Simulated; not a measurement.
Related calculations, starting from GaAs (F-43m).

```cif
data_structure
_symmetry_space_group_name_H-M 'P 1'
_symmetry_Int_Tables_number 1
_cell_length_a 3.9978
_cell_length_b 3.9978
_cell_length_c 3.9978
_cell_angle_alpha 60.000
_cell_angle_beta 60.000
_cell_angle_gamma 60.000
_cell_volume 45.18
loop_
_atom_site_label
_atom_site_type_symbol
_atom_site_fract_x
_atom_site_fract_y
_atom_site_fract_z
_atom_site_occupancy
Ga1 Ga 0.00000 0.00000 0.00000 1
As2 As 0.25000 0.25000 0.25000 1
```

The cell and positions come from the Crystallography Open Database and are kept as given unless a step says otherwise.

Gaps on one mesh (6×6×6 mesh, 188 empty bands, screening to 150 eV, PAW set soft_1 files) as the start is changed. Program: an electronic-structure code.

| run | U (eV) | start gap (eV) | G0W0 gap (eV) |
| --- | --- | --- | --- |
| PBE | 0 | 0.516 | 1.235 |
| PBE+U(Ga-d,2) | 2 | 0.524 | 1.244 |
| PBE+U(Ga-d,4) | 4 | 0.531 | 1.253 |

Fit the last column against U by a straight line and predict the withheld run, PBE+U(Ga-d,1) (U = 1). How good is the prediction?

Least squares: the means are x = 2 and y = 1.244 eV; Σ(x − x̄)(y − ȳ) = 0.03613 and Σ(x − x̄)² = 8, so the slope is 0.004516.

G0W0: 1.235 +0.00452 x eV, with an r.m.s. residual of 0.000 eV. It predicts 1.239 eV; the run gave 1.240 eV, a miss of +0.001 eV, 6 % of the range of the series. The prediction is good.

The slopes are 0.004 (start) and 0.005 (G0W0) eV per unit.

Limits: not at the basis limit; mesh may overstate the screening; no spin-orbit coupling; coarse k mesh.

Measured cost of this study's runs, whether or not they are used above (G0W0, GaAs, 2 atoms, k-mesh 6×6×6, cutoff 420 eV, 188 empty bands, screening cutoff 150 eV, contour deformation), all on 1 × NVIDIA H100 80GB HBM3 (shared by up to 6 runs) with 3 threads of AMD EPYC 7R13 (Zen 3), shared host:

| level | runs | wall time |
| --- | --- | --- |
| PBE | 1 | 25 s |
| PBE+U | 3 | 15 to 30 s each |

[Paths, hosts, dates, memory and timing lines, banners, echoed tables and standing remarks are left out of the program output.]

[Logs are printed without paths, hosts, clocks, repeated set-up lines and the standing remarks that a program may print on its own settings, such as how far it seeks lower states.]

[Runs of the session that timed out or met a known fault of the program may be left out.]

[Cells called generated may have been cut or substituted from an entry of the Crystallography Open Database or the Materials Project.]

[Hosts, paths, dates, database ids (printed as entryN), source tags and the programs' standing remarks are cut or masked in the printed files.]
